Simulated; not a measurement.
# MoSeO (model structure): convergence and level of theory in optics

Aim: to see which settings the spectrum of MoSeO (model structure) depends on, and what each costs. The structure is a model built here, which may or may not match a known phase.

Program: an electronic-structure code. Level of theory: DFT, PBE, plane-wave PAW, default files, scalar-relativistic, independent-particle optical response without local fields. Results are calculated unless marked as measured.

### 1. Starting point

The cell holds 3 atoms: 1 Mo, 1 Se and 1 O. Cell: a = 2.951 Å, b = 2.951 Å, c = 29.619 Å, α = 90.0°, β = 90.0°, γ = 120.0°. All S replaced by O in a single layer of MoSeS. Vacuum lies along c. The height across the vacuum is the one that the program set for its solve, not the one typed.

### 2. Relaxation

Spectra hang on bond lengths, so the cell is first brought to its minimum.

This step: DFT, PBE, plane-wave PAW, default files, scalar-relativistic, relaxation.

Input file input.yaml:

```yaml
crystal:
  lattice:
    - [2.95128919, 0.0, 0.0]
    - [-1.47564459, 2.55589141, 0.0]
    - [0.0, 0.0, 19.20653151]
  atoms:
    - { symbol: Mo, position: [0.0, 0.0, 0.50405145] }
    - { symbol: Se, position: [0.66666667, 0.33333333, 0.42425577] }
    - { symbol: O, position: [0.66666667, 0.33333333, 0.57574423] }
  periodic: [true, true, false]
kpoints:
  mp_grid: { grid: [10, 10, 1] }
scf:
  occupations: { method: fermi_dirac, width: 0.05 }
hamiltonian:
  xc: pbe
  pseudopotentials: { kind: paw }
output:
  forces: true
  stress: true
relax:
  f_tol: 0.02
  max_steps: 50
  cell: {}
```

Run with:

```bash
dft run input.yaml --threads 4 --pin off --max-ram 8192MiB --backend cpu --events-out ev --progress --plain --runs-dir out
```

Numbers of over 12 decimals in the logs are rounded to 6 here.

The program printed:

```text
[...]
F+E_penalty+E_count = -10993.41730118 eV   max|allowed force component| = 5.706e-4 eV/Å   (the final SCF, on the basis selected at the relaxed cell)
  cell:  # Å, volume = 241.3097 Å³
    - [3.067156, -3.0000846943003505e-9, 0]
    - [-1.533578, 2.656235, 0]
    - [0, 0, 29.619136]
  atoms:
    - { symbol: Mo, position: [2.3456430311805715e-17, 1.2151926455776047e-18, 0.332519] }
    - { symbol: Se, position: [0.666667, 0.333333, 0.272757] }
    - { symbol: O, position: [0.666667, 0.333333, 0.370027] }
[key lines of the parts left out:]
SCF converged after 8 iterations
Free energy (F): -10993.417301 eV
Fermi energy:    -4.877969 eV
P = ½ c Tr σ = 0.0153 N/m
```

Wall time 27 s (4 threads of Intel Xeon Platinum 8259CL at 2.50GHz (Skylake/Cascade Lake), shared host); peak memory 0.59 GiB.

With the open boundary the program solves in a cell lengthened to 29.6 Å along the normal; volumes below are of that cell.

The steps of the relaxation:

| step | energy less that of the first step (eV) | largest force component (eV/Å) | volume (Å³) |
| --- | --- | --- | --- |
| 1 | 0.0000 | 10.0776 | 223.42 |
| 2 | -1.3251 | 1.3004 | 245.76 |
| 3 | -1.3753 | 0.2932 | 240.82 |
| 4 | -1.3777 | 0.0706 | 241.15 |
| 5 | -1.3781 | 0.0195 | 240.61 |
| 6 | -1.3780 | 0.0001 | 240.85 |
| 7* | -1.3876 | 0.0010 | 240.85 |
| 8 | -1.3875 | 0.0006 | 241.31 |
| 9* | -1.3877 | 0.0006 | 241.31 |

Relaxation steps marked * repeat the geometry before them on a plane-wave basis chosen anew for their cell, so energy and pressure can jump there.

Forces are held to the 6 operations that the run works with; a distortion that breaks them can't arise in this run.

| cell as run | before | after | change |
| --- | --- | --- | --- |
| a (Å) | 2.951 | 3.067 | +3.9 % |
| b (Å) | 2.951 | 3.067 | +3.9 % |

The atoms that moved most (Å, along periodic axes as changes of fractional coordinates times the final cell, across vacuum about the mean position):

| atom | dx | dy | dz | length |
| --- | --- | --- | --- | --- |
| Mo1 | 0.000 | 0.000 | 0.168 | 0.168 |
| O3 | 0.000 | 0.000 | -0.098 | 0.098 |
| Se2 | 0.000 | 0.000 | -0.070 | 0.070 |

The relaxed structure:

```xyz
3
Lattice="3.0672 0.0000 0.0000 -1.5336 2.6562 0.0000 0.0000 0.0000 29.6191" Properties=species:S:1:pos:R:3
Mo    0.0000    0.0000    9.8489
Se    1.5336    0.8854    8.0788
O     1.5336    0.8854   10.9599
```

The relaxation ends with a largest force component of 5.7e-4 eV/Å.

### 3. Spectrum

The spectrum is a sum over vertical transitions between filled and empty bands at the fixed density, so many empty bands are needed.

This step: DFT, PBE, plane-wave PAW, default files, scalar-relativistic, independent-particle optical response without local fields.

Input file input.yaml:

```yaml
crystal:
  lattice:
    - [3.0671563042, -3.0e-09, 0.0]
    - [-1.5335781495, 2.6562352783, 0.0]
    - [0.0, 0.0, 29.6191357608]
  atoms:
    - { symbol: Mo, position: [0.0, 0.0, 0.3325192492] }
    - { symbol: Se, position: [0.6666666667, 0.3333333333, 0.2727565541] }
    - { symbol: O, position: [0.6666666667, 0.3333333333, 0.3700265081] }
  periodic: [true, true, false]
kpoints:
  mp_grid: { grid: [10, 10, 1] }
scf:
  occupations: { method: fixed }
hamiltonian:
  xc: pbe
  pseudopotentials: { kind: paw }
output:
  optics:
    e_range: [0, 10]
    de: 0.05
    sigma: 0.1
    nscf_kmesh: { grid: [18, 18, 1] }
    bands: { spectra_wanted_up_to: 10 }
```

The program printed:

```text
[...]
Crystal: 3 atoms, lattice volume = 241.310 Å³
Basis set: ecut = 420 eV, 4683 PW (Γ)
Bands: 22, of which v1, the nominal top of the filled ones, is band 18 counted from 1 (17 counted from 0)
[...]
k-points: 14 of 100 (time reversal used)
[...]
SCF 1 converged in 14 iterations: F = -10993.417304 eV  dr2 = 7.81e-13
[...]
SCF converged after 14 iterations
Free energy (F): -10993.417304 eV
[...]
Fermi energy:    -5.271668 eV
[...]
(head of the table of spectra)
# eps_inf(xx yy zz) = 4.090060 4.090060 2.403080
# eps_inf_bands = all
# eps_inf_summed_bands(xx yy zz) = 4.047350 4.047350 2.351827
# eps_inf_completed(xx yy zz) = 4.090060 4.090060 2.403080
# k_sum = mesh_cells
# eps2_relative_error = 0.0010
# eps_inf_relative_error = 0.0040
# f_sum_n_eff(xx yy zz) = 16.809614 16.809614 16.222938 of n_electrons = 36.000000
# f_sum_n_eff_momentum_only(xx yy zz) = 15.325642 15.325642 14.739614
# n_bands = 41
# n_bands_set_by = photon_energy
# valid_up_to_ev = 14.925891
# evaluated_top_ev = 79.000000
# all_electron_strengths = true
# band_completion = completed
# lanczos_steps = 10
# wanted_up_to_ev = 10.000000
# change_inside_cells = 0.0010 (estimated)
```

It took 34 s on 4 threads; peak memory 1.2 GiB; 2.1 min of CPU time.

Read-outs, printed or worked out from the files:

| Property | Result |
| --- | --- |
| static polarisability along x | 7.283 Å |
| onset (0.5 % absorbance, or the direct gap if higher) | 1.950 eV |
| strongest absorbance peak | 4.167 eV |
| peak absorbance | 31.38 % |
| least direct gap on the mesh | 1.950 eV |
| bands summed | 41 |
| spectra valid up to | 14.93 eV |
| program's estimate of the k-sum error in Im epsilon | 0.1 % |
| electrons in the f-sum | 16.81 |

The absorbance of the free sheet, E ∥ x or y has structure finer than the step of the table below, so its rows give means over 0.5 eV, whole bins alone (the curve runs from 0 to 10 eV). Peaks (eV: height): 2.10: 17.4, 2.95: 22.7, 4.15: 31.2, 7.30: 12.7, 9.85: 11.5.

The absorbance of the free sheet, E ∥ x or y by photon energy; means over each step:

| photon energy (eV) | absorbance of the free sheet, E ∥ x or y (%) |
| --- | --- |
| 1.5 | 0.00161 |
| 2.0 | 10.1 |
| 2.5 | 10.6 |
| 3.0 | 13.8 |
| 3.5 | 11.5 |
| 4.0 | 26.3 |
| 4.5 | 15.4 |
| 5.0 | 12.3 |
| 5.5 | 9.86 |
| 6.0 | 10.0 |
| 6.5 | 11.3 |
| 7.0 | 10.8 |
| 7.5 | 11.5 |
| 8.0 | 7.91 |
| 8.5 | 6.12 |
| 9.0 | 8.80 |
| 9.5 | 9.86 |

### 4. Functional LDA

The cell stays as it is, so only the potential changes with the functional.

This step: DFT, LDA, plane-wave PAW, default files, scalar-relativistic, independent-particle optical response without local fields.

input.yaml, as its differences from that of step 3:

```diff
@@ -15,3 +15,3 @@
 hamiltonian:
-  xc: pbe
+  xc: lda
   pseudopotentials: { kind: paw }
```

The program printed:

```text
[...]
Crystal: 3 atoms, lattice volume = 241.310 Å³
Basis set: ecut = 420 eV, 4683 PW (Γ)
Bands: 22, of which v1, the nominal top of the filled ones, is band 18 counted from 1 (17 counted from 0)
[...]
k-points: 14 of 100 (time reversal used)
[...]
SCF 1 converged in 14 iterations: F = -10782.269613 eV  dr2 = 9.14e-12
[...]
SCF converged after 14 iterations
Free energy (F): -10782.269613 eV
[...]
Fermi energy:    -5.577923 eV
[...]
(head of the table of spectra)
# eps_inf(xx yy zz) = 4.125645 4.125645 2.415767
# eps_inf_bands = all
# eps_inf_summed_bands(xx yy zz) = 4.082047 4.082047 2.363297
# eps_inf_completed(xx yy zz) = 4.125645 4.125645 2.415767
# k_sum = mesh_cells
# eps2_relative_error = 0.0011
# eps_inf_relative_error = 0.0040
# f_sum_n_eff(xx yy zz) = 16.785560 16.785560 16.166609 of n_electrons = 36.000000
# f_sum_n_eff_momentum_only(xx yy zz) = 15.353944 15.353944 14.734407
# n_bands = 40
# n_bands_set_by = photon_energy
# valid_up_to_ev = 14.855918
# evaluated_top_ev = 78.500000
# all_electron_strengths = true
# band_completion = completed
# lanczos_steps = 10
# wanted_up_to_ev = 10.000000
# change_inside_cells = 0.0010 (estimated)
```

Run time: 29 s. Hardware: 4 threads; peak memory 1.3 GiB.

This step gave:

* static polarisability along x: 7.367 Å
* onset (0.5 % absorbance, or the direct gap if higher): 1.955 eV
* strongest absorbance peak: 4.127 eV
* peak absorbance: 32.45 %
* least direct gap on the mesh: 1.955 eV
* bands summed: 40
* spectra valid up to: 14.86 eV
* program's estimate of the k-sum error in Im epsilon: 0.11 %
* electrons in the f-sum: 16.79

The absorbance of the free sheet has structure finer than the step of the table below, so its rows give means over 0.25 eV, whole bins alone (the curve runs from 0 to 10 eV). Peaks (eV: height): base run 2.100: 17.4, 2.950: 22.7, 4.150: 31.2, 7.300: 12.7, 9.850: 11.5; functional LDA 2.050: 17.0, 2.950: 22.7, 4.150: 32.0, 5.700: 12.3, 7.300: 13.0, 9.200: 11.1.

The runs together. Table of absorbance of the free sheet by photon energy; means over each step:

| photon energy (eV) | base run (%) | functional LDA (%) |
| --- | --- | --- |
| 1.50 | 0 | 0 |
| 1.75 | 0.417 | 0.493 |
| 2.00 | 12.1 | 12.4 |
| 2.25 | 14.3 | 14.4 |
| 2.50 | 10.5 | 10.6 |
| 2.75 | 10.6 | 10.5 |
| 3.00 | 17.8 | 17.9 |
| 3.25 | 7.15 | 7.81 |
| 3.50 | 11.3 | 11.4 |
| 3.75 | 19.0 | 19.8 |
| 4.00 | 26.5 | 28.1 |
| 4.25 | 24.9 | 22.8 |
| 4.50 | 14.1 | 14.1 |
| 4.75 | 13.9 | 14.2 |
| 5.00 | 12.4 | 12.3 |
| 5.25 | 9.46 | 9.15 |
| 5.50 | 9.77 | 10.1 |
| 5.75 | 11.2 | 11.0 |
| 6.00 | 8.82 | 8.74 |
| 6.25 | 11.6 | 11.9 |
| 6.50 | 11.5 | 11.1 |
| 6.75 | 10.1 | 9.58 |
| 7.00 | 10.6 | 10.7 |
| 7.25 | 12.1 | 12.3 |
| 7.50 | 11.0 | 11.2 |
| 7.75 | 10.3 | 10.8 |
| 8.00 | 7.99 | 8.05 |
| 8.25 | 6.29 | 5.93 |
| 8.50 | 6.07 | 6.11 |
| 8.75 | 7.01 | 6.96 |
| 9.00 | 8.41 | 9.36 |
| 9.25 | 10.2 | 10.8 |
| 9.50 | 9.50 | 9.61 |
| 9.75 | 10.9 | 10.4 |

The static polarisability goes from 7.28 to 7.37 Å, the least direct gap stays at 1.95 eV, the onset stays at 1.95 eV and the strongest peak goes from 4.17 to 4.13 eV, at about the same cost.

### 5. Uniaxial strain, x +6.0 %

How does the response follow a deformation of the cell?

This step: DFT, PBE, plane-wave PAW, default files, scalar-relativistic, independent-particle optical response without local fields.

input.yaml, as its differences from that of step 4:

```diff
@@ -2,4 +2,4 @@
   lattice:
-    - [3.0671563042, -3.0e-09, 0.0]
-    - [-1.5335781495, 2.6562352783, 0.0]
+    - [3.2511856825, -3.0e-09, 0.0]
+    - [-1.6255928385, 2.6562352783, 0.0]
     - [0.0, 0.0, 29.6191357608]
@@ -15,3 +15,3 @@
 hamiltonian:
-  xc: lda
+  xc: pbe
   pseudopotentials: { kind: paw }
```

The program printed:

```text
[...]
Crystal: 3 atoms, lattice volume = 255.788 Å³
Basis set: ecut = 420 eV, 5011 PW (Γ)
Bands: 22, of which v1, the nominal top of the filled ones, is band 18 counted from 1 (17 counted from 0)
[...]
k-points: 31 of 100 (time reversal used)
[...]
SCF 1 converged in 13 iterations: F = -10993.275927 eV  dr2 = 3.08e-12
[...]
SCF converged after 13 iterations
Free energy (F): -10993.275927 eV
[...]
Fermi energy:    -5.270706 eV
[...]
(head of the table of spectra)
# eps_inf(xx yy zz) = 4.445325 4.245111 2.393275
# eps_inf_bands = all
# eps_inf_summed_bands(xx yy zz) = 4.403811 4.204504 2.345098
# eps_inf_completed(xx yy zz) = 4.445325 4.245111 2.393275
# k_sum = mesh_cells
# eps2_relative_error = 0.0009
# eps_inf_relative_error = 0.0039
# f_sum_n_eff(xx yy zz) = 16.679390 16.783548 16.185016 of n_electrons = 36.000000
# f_sum_n_eff_momentum_only(xx yy zz) = 15.273569 15.349950 14.758478
# n_bands = 42
# n_bands_set_by = photon_energy
# valid_up_to_ev = 14.627010
# evaluated_top_ev = 79.700000
# all_electron_strengths = true
# band_completion = completed
# lanczos_steps = 10
# wanted_up_to_ev = 10.000000
# change_inside_cells = 0.0010 (estimated)
```

Elapsed: 66 s, on 4 threads; peak memory 1.9 GiB; 4.2 min of CPU time.

Read-outs, printed or worked out from the files:

| Quantity | Value |
| --- | --- |
| static polarisability along x | 8.121 Å |
| onset (0.5 % absorbance, or the direct gap if higher) | 1.494 eV |
| strongest absorbance peak | 3.985 eV |
| peak absorbance | 28.42 % |
| least direct gap on the mesh | 1.494 eV |
| bands summed | 42 |
| spectra valid up to | 14.63 eV |
| program's estimate of the k-sum error in Im epsilon | 0.09 % |
| electrons in the f-sum | 16.68 |

The atoms keep their fractional positions in the strained cell; they aren't relaxed.

The static polarisability goes from 7.28 to 8.12 Å, the least direct gap goes from 1.95 to 1.49 eV, the onset goes from 1.95 to 1.49 eV and the strongest peak goes from 4.17 to 3.99 eV, at 1.9 times the base run's time.

### 6. Runs side by side

Times are for 4 threads of Intel Xeon Platinum 8259CL at 2.50GHz (Skylake/Cascade Lake), shared host. Results by setting:

| no. | run | static polarisability along x (Å) | onset (0.5 % absorbance, or the direct gap if higher) (eV) | strongest absorbance peak (eV) | time | memory (GiB) |
| --- | --- | --- | --- | --- | --- | --- |
| 1 | spectrum | 7.283 | 1.950 | 4.167 | 34 s | 1.2 |
| 2 | functional LDA | 7.367 | 1.955 | 4.127 | 29 s | 1.3 |
| 3 | uniaxial strain, x +6.0 % | 8.121 | 1.494 | 3.985 | 66 s | 1.9 |

### 7. Summary of results

| Item | Value |
| --- | --- |
| static polarisability along x | 7.28 Å |
| onset (0.5 % absorbance, or the direct gap if higher) | 1.95 eV |
| strongest absorbance peak | 4.17 eV |
| peak absorbance | 31.4 % |

The static polarisability moves most in “uniaxial strain, x +6.0 %” (+11 %) and “functional LDA” (+1 %). Lines 0.1 eV wide carry a tail of absorption under the direct gap, past the threshold already at 1.82 eV. Across the runs of step 6 the static polarisability along x runs from 7.28 Å (spectrum) to 8.12 Å (uniaxial strain, x +6.0 %), while the wall time spans a factor of 2.3. Excitons and phonon-assisted transitions are missing, and so are local fields; PBE gaps are as a rule too small, which pulls the onset down and the polarisability up. In the base run ε includes the program's bounded estimate of what the bands above those summed add. In the base run the cell is 29.6 Å high, and the in-plane polarisability is (ε − 1) times that height over 4π; a run in another cell uses its own height.

[Logs are printed without paths, hosts, clocks, repeated set-up lines and the standing remarks that a program may print on its own settings, such as how far it seeks lower states.]

[Hosts, paths, dates, database ids (printed as entryN), source tags and the programs' standing remarks are cut or masked in the printed files.]
